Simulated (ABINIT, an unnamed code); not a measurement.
# K2NaInF6 (Fm-3m): one GW calculation in two programs, part 2 of 2

Aim: repeat a many-body step on K2NaInF6 (Fm-3m) in a second program.

ABINIT 10.8.3 and the unnamed code; PBEsol and many-body steps on it, plane waves. Known limits of the many-body steps: not at the basis limit; no spin-orbit coupling; coarse k mesh.

So far. Step 3 (Screening, 2×2×2 mesh, 202 bands, screening to 141.5 eV): Local fields lower ε∞ by 9 %. On a Γ-centred mesh this coarse the value itself is usually too large, while a short band sum pulls it down. Step 4 (ABINIT, norm-conserving, Godby-Needs plasmon pole): The gap on the mesh goes from 5.13 eV to 8.94 eV, a correction of +3.81 eV.

## Step 6: ABINIT, norm-conserving, contour deformation

This step: G0W0 on PBEsol, plane waves, norm-conserving pseudopotentials.

run.abi

```
acell 3*1.0 Angstrom
rprim 
  0.000000000000 4.365792000000 4.365792000000
  4.365792000000 0.000000000000 4.365792000000
  4.365792000000 4.365792000000 0.000000000000
ntypat 4
znucl 19 11 49 9
natom 10
typat 1 1 2 3 4 4 4 4 4 4
xred 
  0.750000000000 0.750000000000 0.750000000000
  0.250000000000 0.250000000000 0.250000000000
  0.500000000000 0.500000000000 0.500000000000
  0.000000000000 0.000000000000 0.000000000000
  0.759484000000 0.240516000000 0.240516000000
  0.240516000000 0.240516000000 0.759484000000
  0.240516000000 0.759484000000 0.759484000000
  0.240516000000 0.759484000000 0.240516000000
  0.759484000000 0.240516000000 0.759484000000
  0.759484000000 0.759484000000 0.240516000000
pp_dirpath "pseudos"
pseudos "K.upf, Na.upf, In.upf, F.upf"
ecut 38
ngkpt 2 2 2
nshiftk 1
shiftk 0 0 0
kptopt 1
chksymbreak 0
istwfk *1
occopt 1
irdwfk 1
optdriver 4
nband 202
gwcalctyp 2
ecutsigx 38
symsigma 1
nkptgw 1
kptgw 
  0.0000000000 0.0000000000 0.0000000000
bdgw 
  43 49
ecuteps 5.2
irdscr 1
indata_prefix "in"
outdata_prefix "out"
tmpdata_prefix "tmp"
```

Command:

```console
> OMP_NUM_THREADS=1 mpirun -n 8 abinit run.abi > log
```

Numbers of over 12 decimals in the logs are rounded to 6 here.

Log:

```text
.Version 10.8.3 of ABINIT. v10.8.2 released Aug 2026.

 Symmetries : space group Fm -3 m (#225); Bravais cF (face-center cubic)
[... echo of the input left out ...]
== DATASET  1 ==================================================================
-   mpi_nproc: 8, omp_nthreads: 1 (-1 if OMP is not activated)

--- !DatasetInfo
iteration_state: {dtset: 1, }
dimensions: {natom: 10, nkpt: 3, mband: 202, nsppol: 1, nspinor: 1, nspden: 1, mpw: 12627, }
cutoff_energies: {ecut:  38.0, pawecutdg:  -1.0, }
electrons: {nelect:   9.00000000E+01, charge:   0.00000000E+00, occopt:   1.00000000E+00, tsmear:   1.00000000E-02, }

 SIGMA: Calculation of the GW corrections

 Based on a program developped by R.W. Godby, V. Olevano, G. Onida, and L. Reining.
 Incorporated in ABINIT by V. Olevano, G.-M. Rignanese, and M. Torrent.
.Using double precision arithmetic ; gwpc =  8

[... cell and pseudopotentials left out ...]
--------------------------------------------------------------------------------

 ==== K-mesh for the wavefunctions ====
 Number of points in the irreducible wedge :     3
[... list of points left out ...]
 Together with 48 symmetry operations and time-reversal symmetry
 yields     8 points in the full Brillouin Zone.

 ==== Q-mesh for screening function ====
 Number of points in the irreducible wedge :     3
[... list of points left out ...]
 Together with 48 symmetry operations and time-reversal symmetry
 yields     8 points in the full Brillouin Zone.

 vcoul_init : cutoff-mode = AUXILIARY_FUNCTION
 q-points for optical limit:   1
     1)      0.000010    0.000020    0.000030
 setmesh: FFT mesh size selected  =    72x   72x   72
          total number of points  =       373248

 Number of electrons calculated from density =   90.0000; Expected =   90.0000
[...]
number of symmetry operations                      48
 number of k-points in BZ                            8
 number of q-points in BZ                            8
 number of frequencies for dSigma/dE                 9
 frequency step for dSigma/dE [eV]                0.25
 number of omega for Sigma on real axis              0
 max omega for Sigma on real axis  [eV]           0.00
 zcut for avoiding poles [eV]                     0.10

 EPSILON^-1 parameters (SCR file):
 dimension of the eps^-1 matrix on file            609
 dimension of the eps^-1 matrix used               609
 number of plane-waves for wavefunctions         12627
 number of bands                                   202
 number of q-points in IBZ                           3
 number of frequencies                              24
 number of real frequencies                         16
 number of imag frequencies                          8

 matrix elements of self-energy operator (all in [eV])

 Perturbative Calculation

--- !SelfEnergy_ee
iteration_state: {dtset: 1, }
kpoint     : [   0.000,    0.000,    0.000, ]
spin       : 1
KS_gap     :    5.132
QP_gap     :    8.867
Delta_QP_KS:    3.735
data: !SigmaeeData |
     Band     E0 <VxcDFT>   SigX SigC(E0)      Z dSigC/dE  Sig(E)    E-E0       E
       43  -0.693 -22.294 -29.769   5.207   0.781  -0.280 -24.066  -1.772  -2.465
       43   0.000   0.000   0.000   0.000   0.000   0.000   0.000   0.000   0.000
       44  -0.693 -22.294 -29.769   5.207   0.781  -0.280 -24.066  -1.772  -2.465
[...]
49   8.677 -10.689  -5.399  -2.593   0.879  -0.138  -8.320   2.369  11.046
       49   0.000   0.000   0.000  -0.001   0.000   0.000  -0.001  -0.001  -0.001

== END DATASET(S) ==============================================================
================================================================================

 -outvars: echo values of variables after computation  --------
           etotal      0.0000000000E+00
            nband         202
             nkpt           3
          spgroup         225
 [... the other variables as echoed above ...]

 Calculation completed.
```

This step gave:

| Property | Result |
| --- | --- |
| G0W0 gap on the points computed | 8.867 eV |
| starting gap on the mesh | 5.132 eV |
| k of the valence top | 0, 0, 0 |
| k of the conduction bottom | 0, 0, 0 |
| Z at the valence top | 0.781 |
| Z at the conduction bottom | 0.876 |
| least direct G0W0 gap on the computed points | 8.867 eV |

Against G0W0 in ABINIT (2×2×2 mesh, 202 bands, screening to 141.5 eV, Godby-Needs plasmon pole), the gap moves by −0.073 eV.

## Step 7: unnamed code, norm-conserving, Godby-Needs plasmon pole

This step: unnamed code; G0W0 on PBEsol, plane waves, norm-conserving pseudopotentials.

Now the one-shot GW correction: screening in the RPA, then the self-energy of the levels asked for.

input.yaml

```yaml
crystal:
  lattice:
    - [0.0, 4.365792, 4.365792]
    - [4.365792, 0.0, 4.365792]
    - [4.365792, 4.365792, 0.0]
  atoms:
    - { symbol: K, position: [0.75, 0.75, 0.75] }
    - { symbol: K, position: [0.25, 0.25, 0.25] }
    - { symbol: Na, position: [0.5, 0.5, 0.5] }
    - { symbol: In, position: [0.0, 0.0, 0.0] }
    - { symbol: F, position: [0.759484, 0.240516, 0.240516] }
    - { symbol: F, position: [0.240516, 0.240516, 0.759484] }
    - { symbol: F, position: [0.240516, 0.759484, 0.759484] }
    - { symbol: F, position: [0.240516, 0.759484, 0.240516] }
    - { symbol: F, position: [0.759484, 0.240516, 0.759484] }
    - { symbol: F, position: [0.759484, 0.759484, 0.240516] }
kpoints:
  mp_grid: { grid: [2, 2, 2] }
hamiltonian:
  xc: pbesol
  pseudopotentials: { kind: nc, accuracy: stringent }
scf:
  occupations: { method: fixed }
gw:
  n_empty_bands: 157
  ecut_chi: 141.5
  qp_bands: [v2, c2]
  qp_kpoints: [[0.0, 0.0, 0.0]]
  screening: { model: godby_needs }
  pair_densities: pseudo
  plasmon_pole_fit_frequency: 27.3067
basis:
  ecutwfc: 1034.03
```

Command:

```console
> dft run input.yaml --threads 8 --pin off --max-ram 14745MiB --backend cpu --events-out ev --progress --plain --runs-dir out
```

Log:

```text
Warning: basis.ecutwfc = 1034.03 eV is below the records' recommended 1197.300995 eV, and the density's cutoff is lower with it unless basis.ecutrho_ratio is high enough to keep the records' density cutoff: compare with a run at a higher cutoff
Engine: dft, x86_64-unknown-linux-gnu
Pseudopotentials: kind: nc
Pseudopotential: K, nc, valence charge 9, recommended cutoff 1006.821291 eV (normal), K.nc.paw (PseudoDojo's, or run here from an input of PseudoDojo's; its table is named by hamiltonian.pseudopotentials.accuracy)
Pseudopotential: Na, nc, valence charge 9, recommended cutoff 1197.300995 eV (normal), Na.nc.paw (PseudoDojo's, or run here from an input of PseudoDojo's; its table is named by hamiltonian.pseudopotentials.accuracy)
Pseudopotential: In, nc, valence charge 21, recommended cutoff 1115.666836 eV (normal), In.nc.paw (PseudoDojo's, or run here from an input of PseudoDojo's; its table is named by hamiltonian.pseudopotentials.accuracy)
Pseudopotential: F, nc, valence charge 7, recommended cutoff 1142.878222 eV (normal), F.nc.paw (PseudoDojo's, or run here from an input of PseudoDojo's; its table is named by hamiltonian.pseudopotentials.accuracy)
Functional definition: PBEsol
  exchange = pbesol_x
  correlation = pbesol_c
Crystal: 10 atoms, lattice volume = 166.425 Å³
Basis set: ecut = 1034.03 eV, 12627 PW (Γ)
Bands: 55, of which v1, the nominal top of the filled ones, is band 45 counted from 1 (44 counted from 0)
Symmetry: 48 space group operations
Space group: Fm-3m (ITA 225), of the structure as read, at distance tolerance 5.5e-5 Å
k-points: 3 of 8
Non-local potential: K, projectors of the file, l = 0: 2, l = 1: 2, l = 2: 2
Non-local potential: Na, projectors of the file, l = 0: 2, l = 1: 2
Non-local potential: In, projectors of the file, l = 0: 2, l = 1: 2, l = 2: 2
Non-local potential: F, projectors of the file, l = 0: 2, l = 1: 2, l = 2: 1
Initial density: superposition of atomic densities (chi_scale 0.1, normalization cell, long waves kept (reshape's long-wave potential 0.01 eV rms))
Initial wavefunctions: pseudopotential atomic-orbital guess
Functional: x = pbesol(κ = 0.804, μ = 0.123457), c = pbesol(β = 0.046)
SCF iter   1: F=—  HF=-12334.879294 eV  |F-HF|=—  |Δ(HF+E_count)|=         —  Δρ=1.81e-1  dr2=4.31e1  ethr=3.10e-3  ⟨swp⟩=7.7  Hψ=799  notcnv=0  defer=23
preconditioner: auto → Resta (q_TF=auto, 2.463 Å⁻¹)  ε∞=3.2  [insulator: Δε(μ)=2.380 eV  Ē_g=16.236 eV  n_scr=50 (ndim 8)  ℏωp=24.1 eV  f_vac=0.024  ε∞_Penn≈3.2]
SCF iter   2: F=—  HF=-12321.433449 eV  |F-HF|=—  |Δ(HF+E_count)|=    1.34e1  Δρ=5.19e-2  dr2=3.31e0  ethr=3.10e-3  ⟨swp⟩=4.7  Hψ=499  notcnv=0  defer=16
SCF iter   3: F=—  HF=-12320.289672 eV  |F-HF|=—  |Δ(HF+E_count)|=    1.14e0  Δρ=1.94e-2  dr2=7.41e-1  ethr=3.10e-3  ⟨swp⟩=4.3  Hψ=336  notcnv=0  defer=20
SCF iter   4: F=—  HF=-12320.034006 eV  |F-HF|=—  |Δ(HF+E_count)|=   2.56e-1  Δρ=8.56e-3  dr2=1.54e-1  ethr=8.23e-4  ⟨swp⟩=3.7  Hψ=260  notcnv=0  defer=20
SCF iter   5: F=—  HF=-12319.989596 eV  |F-HF|=—  |Δ(HF+E_count)|=   4.44e-2  Δρ=1.65e-3  dr2=5.98e-3  ethr=1.71e-4  ⟨swp⟩=3.3  Hψ=313  notcnv=0  defer=22
SCF iter   6: F=—  HF=-12319.991526 eV  |F-HF|=—  |Δ(HF+E_count)|=   1.93e-3  Δρ=4.36e-4  dr2=2.42e-4  ethr=6.65e-6  ⟨swp⟩=3.3  Hψ=290  notcnv=0  defer=24
SCF iter   7: F=—  HF=-12319.991818 eV  |F-HF|=—  |Δ(HF+E_count)|=   2.92e-4  Δρ=6.81e-5  dr2=6.77e-6  ethr=2.69e-7  ⟨swp⟩=2.0  Hψ=277  notcnv=0  defer=22
SCF iter   8: F=—  HF=-12319.991830 eV  |F-HF|=—  |Δ(HF+E_count)|=   1.19e-5  Δρ=2.75e-5  dr2=8.09e-7  ethr=7.52e-9  ⟨swp⟩=2.0  Hψ=279  notcnv=0  defer=21
SCF iter   9: F=-12319.991831 eV  HF=-12319.991831 eV  |F-HF|=1.95e-8  |Δ(HF+E_count)|=   5.95e-7  Δρ=6.30e-6  dr2=6.90e-8  ethr=1.11e-10  ⟨swp⟩=23.7  Hψ=1069  notcnv=0
SCF 1 converged in 9 iterations: F = -12319.991831 eV  dr2 = 6.90e-8
NSCF: frozen V_eff on 3 k-points
G₀W₀ screening: q 1/3
[... further progress lines ...]
NSCF: frozen V_eff on 1 k-points
NSCF: frozen V_eff on 1 k-points
SCF converged after 9 iterations
Free energy (F): -12319.991831 eV
Harris-Foulkes:  -12319.991831 eV  (|F-HF|=1.95e-8)
Internal energy: -12319.991831 eV  (E = F + TS)
E sigma→0 (E₀):  -12319.991831 eV
Fermi energy:    1.470741 eV
--- Per-component energies (eV) ---
  E_band       = -1300.943581
  E_kinetic    = 5797.225638
  E_local      = -12853.448717  (includes V_loc(G=0)·N_el)
  E_nonlocal   = -1065.033598
  E_hartree    = 4510.813913
  E_xc         = -2176.656518
  E_vxc        = -2201.307244  (∫ρ·V_xc dr)
  E_ewald      = -6532.892549
  E_smearing   = -0.000000  (= −TS)
  E_closure    = 0.000000  (closes the sum)
  Σ components = -12319.991831   (vs F -12319.991831, Δ=0.00e0)
--- Band table (eV) ---
  k-point 0: bands = [... 41 lower, 1.2759, 1.4707, 1.4707, 1.4707, 6.6011, 10.8391, 10.8391, 10.8391, ... 6 higher]
  k-point 1: bands = [... 41 lower, 1.1737, 1.3219, 1.3975, 1.3975, 7.8473, 9.6544, 11.5286, 11.5286, ... 6 higher]
  k-point 2: bands = [... 41 lower, 1.0404, 1.0404, 1.2726, 1.4600, 8.1153, 9.9608, 11.4049, 11.7137, ... 6 higher]
--- G₀W₀: ω_p = 27.3067 eV, 8 q-points, 157 empty bands' worth ---
  eigenvalues of the whole cell's RPA ε∞ on this k-mesh (on a slab, of 1 + 4πα/V) = 1.9904, 1.9904, 1.9904; static W/v taken at q = 0 is 0.502404
  GN-PPA: 851480/3161905 pairs with Re ω̃² < 0 across q-mesh
  bands read: the sum over 202 bands ends inside a degenerate multiplet in 3 slots, whose members it reads at an even weight; the widest, k=0: bands 201 to 203 (counted from 1) at 2/3 each
    ik  band        ε_KS         Σx   Σc(E_QP)       V_xc       Z   E_QP_lin       E_QP  E_QP is
     0    44      1.4707   -30.3839     5.9508   -22.2934  0.8010    -0.6991    -0.6690  root
     0    45      1.4707   -30.3839     5.9508   -22.2934  0.8010    -0.6991    -0.6690  root
     0    46      6.6011    -8.0524    -2.6220   -12.5018  0.8805     8.4377     8.4285  root
     0    47     10.8391    -5.4009    -3.0548   -10.6893  0.8901    13.0996    13.0727  root
```

Run time: 7.7 s. Hardware: 8 threads; peak memory 1.4 GiB; 51 s of CPU time.

Numbers from this step:

```
G0W0 gap on the points computed : 9.097 eV
starting gap on the mesh        : 5.130 eV
Z at the valence top            : 0.8010
Z at the conduction bottom      : 0.8805
k of the valence top            : 0, 0, 0
k of the conduction bottom      : 0, 0, 0
gap by the linearised equation  : 9.137 eV
```

Against G0W0 in ABINIT (2×2×2 mesh, 202 bands, screening to 141.5 eV, Godby-Needs plasmon pole), the gap moves by +0.157 eV.

## Step 8: unnamed code, PAW, contour deformation

This step: G0W0 on PBEsol, plane waves, PAW.

Edit input.yaml of step 7 so:

```diff
@@ -20,3 +20,2 @@
   xc: pbesol
-  pseudopotentials: { kind: nc, accuracy: stringent }
 scf:
@@ -28,6 +27,2 @@
   qp_kpoints: [[0.0, 0.0, 0.0]]
-  screening: { model: godby_needs }
-  pair_densities: pseudo
-  plasmon_pole_fit_frequency: 27.3067
-basis:
-  ecutwfc: 1034.03
+  screening: { model: contour_deformation }
```

Log:

```text
[...]
Crystal: 10 atoms, lattice volume = 166.425 Å³
Basis set: ecut = 420 eV, 3287 PW (Γ)
Bands: 51, of which v1, the nominal top of the filled ones, is band 41 counted from 1 (40 counted from 0)
Symmetry: 48 space group operations
[...]
k-points: 3 of 8
[...]
SCF iter   1: F=—  HF=-14846.450818 eV  |F-HF|=—  |Δ(HF+E_count)|=         —  Δρ=1.17e-2  dr2=1.46e-1  ethr=1.77e-3  ⟨swp⟩=5.0  Hψ=570  notcnv=0  defer=19
[...]
SCF iter   6: F=-14846.408172 eV  HF=-14846.408172 eV  |F-HF|=1.79e-7  |Δ(HF+E_count)|=   1.20e-6  Δρ=8.67e-6  dr2=9.36e-8  ethr=1.22e-10  ⟨swp⟩=16.0  Hψ=755  notcnv=0
SCF 1 converged in 6 iterations: F = -14846.408172 eV  dr2 = 9.36e-8
[...]
NSCF: frozen V_eff on 3 k-points
G₀W₀ screening: q 1/3
[... further progress lines ...]
[...]
SCF converged after 6 iterations
Free energy (F): -14846.408172 eV
[...]
Internal energy: -14846.408172 eV  (E = F + TS)
E sigma→0 (E₀):  -14846.408172 eV
Fermi energy:    1.036810 eV
[...]
--- Band table (eV) ---
  k-point 0: bands = [... 37 lower, 0.8738, 1.0368, 1.0368, 1.0368, 6.1720, 10.3938, 10.3938, 10.3938, ... 6 higher]
  k-point 1: bands = [... 37 lower, 0.7369, 0.8872, 0.9781, 0.9781, 7.4337, 9.2109, 11.0865, 11.0865, ... 6 higher]
  k-point 2: bands = [... 37 lower, 0.6044, 0.6044, 0.8706, 1.0263, 7.7055, 9.5198, 10.9610, 11.2742, ... 6 higher]
--- G₀W₀: contour deformation, 5 samples at zero and on the imaginary axis and 2 off it, 8 q-points, 157 empty bands' worth ---
[...]
0    40      1.0368   -31.6231     6.1288   -23.5585  0.7735    -0.9541    -0.8990  root
     0    41      1.0368   -31.6231     6.1288   -23.5585  0.7735    -0.9541    -0.8990  root
     0    42      6.1720    -9.1385    -2.7082   -13.7110  0.8700     8.0573     8.0363  root
     0    43     10.3938    -5.9807    -3.1298   -11.3589  0.8755    12.6861    12.6421  root
```

Wall time 5.3 s (8 threads); peak memory 0.74 GiB; 30 s of CPU time.

This step gave:

| Item | Value |
| --- | --- |
| G0W0 gap on the points computed | 8.935 eV |
| starting gap on the mesh | 5.135 eV |
| Z at the valence top | 0.7735 |
| Z at the conduction bottom | 0.8700 |
| k of the valence top | 0, 0, 0 |
| k of the conduction bottom | 0, 0, 0 |
| gap by the linearised equation | 9.011 eV |

Against G0W0 in ABINIT (2×2×2 mesh, 202 bands, screening to 141.5 eV, contour deformation), the gap moves by +0.068 eV.

## Step 9: unnamed code, norm-conserving, contour deformation

This step: G0W0 on PBEsol, plane waves, norm-conserving pseudopotentials.

Edit input.yaml of step 8 so:

```diff
@@ -20,2 +20,3 @@
   xc: pbesol
+  pseudopotentials: { kind: nc, accuracy: stringent }
 scf:
@@ -28 +29,4 @@
   screening: { model: contour_deformation }
+  pair_densities: pseudo
+basis:
+  ecutwfc: 1034.03
```

Log:

```text
[...]
Crystal: 10 atoms, lattice volume = 166.425 Å³
Basis set: ecut = 1034.03 eV, 12627 PW (Γ)
Bands: 55, of which v1, the nominal top of the filled ones, is band 45 counted from 1 (44 counted from 0)
Symmetry: 48 space group operations
[...]
k-points: 3 of 8
[...]
k-point 2: bands = [... 41 lower, 1.0404, 1.0404, 1.2726, 1.4600, 8.1153, 9.9608, 11.4049, 11.7137, ... 6 higher]
[...]
0    44      1.4707   -30.3839     6.0324   -22.2934  0.7767    -0.6513    -0.5874  root
     0    45      1.4707   -30.3839     6.0324   -22.2934  0.7767    -0.6513    -0.5874  root
     0    46      6.6011    -8.0524    -2.6468   -12.5018  0.8702     8.4234     8.4036  root
     0    47     10.8391    -5.4009    -3.0989   -10.6893  0.8752    13.0707    13.0287  root
[key lines of the parts left out:]
SCF converged after 9 iterations
Free energy (F): -12319.991831 eV
Fermi energy:    1.470741 eV
```

The job ended after 8.4 s (8 threads; peak memory 1.4 GiB).

This step gave:

* G0W0 gap on the points computed: 8.991 eV
* starting gap on the mesh: 5.130 eV
* k of the valence top: 0, 0, 0
* k of the conduction bottom: 0, 0, 0
* gap by the linearised equation: 9.075 eV

Against G0W0 in ABINIT (2×2×2 mesh, 202 bands, screening to 141.5 eV, contour deformation), the gap moves by +0.124 eV.

## Step 10: The runs together

Times are wall times on the hardware named with each run, good to a factor of about two.

```tsv
run	mesh	bands	screening cutoff (eV)	DFT gap (eV)	gap on the mesh (eV)	direct (eV)	ε∞ used	time
ABINIT, norm-conserving, Godby-Needs plasmon pole	2×2×2	202	141.5	5.132	8.940	8.940	1.98	-
ABINIT, norm-conserving, contour deformation	2×2×2	202	141.5	5.132	8.867	8.867	1.99	-
unnamed code, norm-conserving, Godby-Needs plasmon pole	2×2×2	202	141.5	5.130	9.097	-	1.99	7.7 s
unnamed code, PAW, contour deformation	2×2×2	198	141.5	5.135	8.935	-	2.00	5.3 s
unnamed code, norm-conserving, contour deformation	2×2×2	202	141.5	5.130	8.991	-	1.99	8.4 s
```

## Step 11: What came out

```yaml
abinit_norm_conserving_godby_needs_plasmon_pole: 8.940 eV
abinit_norm_conserving_contour_deformation: 8.867 eV
dft_norm_conserving_godby_needs_plasmon_pole: 9.097 eV
dft_paw_contour_deformation: 8.935 eV
dft_norm_conserving_contour_deformation: 8.991 eV
known_limits: not at the basis limit; no spin-orbit coupling; coarse k mesh
```

unnamed code, norm-conserving, Godby-Needs plasmon pole lies +0.157 eV from ABINIT, norm-conserving, Godby-Needs plasmon pole; the starts differ by −0.002 eV and the shifts by +0.159 eV. The unnamed code solves the quasiparticle equation for its root while ABINIT linearises it; linearised, the unnamed code gives 9.137 eV, +0.197 eV from ABINIT. The unnamed code, PAW, contour deformation lies +0.068 eV from ABINIT, norm-conserving, contour deformation; the starts differ by +0.003 eV and the shifts by +0.065 eV. The unnamed code solves the quasiparticle equation for its root while ABINIT linearises it; linearised, the unnamed code gives 9.011 eV, +0.144 eV from ABINIT. The unnamed code, norm-conserving, contour deformation lies +0.124 eV from ABINIT, norm-conserving, contour deformation; the starts differ by −0.002 eV and the shifts by +0.126 eV. The unnamed code solves the quasiparticle equation for its root while ABINIT linearises it; linearised, the unnamed code gives 9.075 eV, +0.208 eV from ABINIT. Rows with PAW differ in potentials and in the treatment of core-valence exchange; only pairs with norm-conserving files and the same frequency model test the programs themselves. The unnamed code builds its density on the GW mesh itself and its time holds the whole chain; ABINIT read a density from a denser mesh. Bands and cutoff are finite, so the gap is not at the basis limit. The miss can reach some tenths of an eV and take either sign; the mesh is an error of its own. In the G0W0 runs levels were corrected at 1 k point alone, so a gap called «on the mesh» is the least over those, and an edge elsewhere would be missed. The 2×2×2 mesh is coarse for this cell (its supercell is 12 Å along the shortest edge). The RPA ε∞ on it, from the PBEsol start, is 1.99; such meshes misread the long-range screening, most where the gap is narrow. The many-body steps are scalar-relativistic: spin-orbit coupling is not in them.

[Paths, hosts, dates, memory and timing lines, banners, echoed tables and standing remarks are left out of the program output.]

[Logs are printed without paths, hosts, clocks, repeated set-up lines and the standing remarks that a program may print on its own settings, such as how far it seeks lower states.]

[Runs of the session that timed out or met a known fault of the program may be left out.]

[Hosts, paths, dates, database ids (printed as entryN), source tags and the programs' standing remarks are cut or masked in the printed files.]

[G0W0 gaps are taken among the corrected bands and points alone; a level outside them can change the order at an edge.]

[Where the unnamed code stands beside ABINIT at settings called matched, ABINIT's density can come from a denser mesh and the files from another edition; pairs whose starting gaps differed by over 0.03 eV were left out, so agreement reads better than it is.]
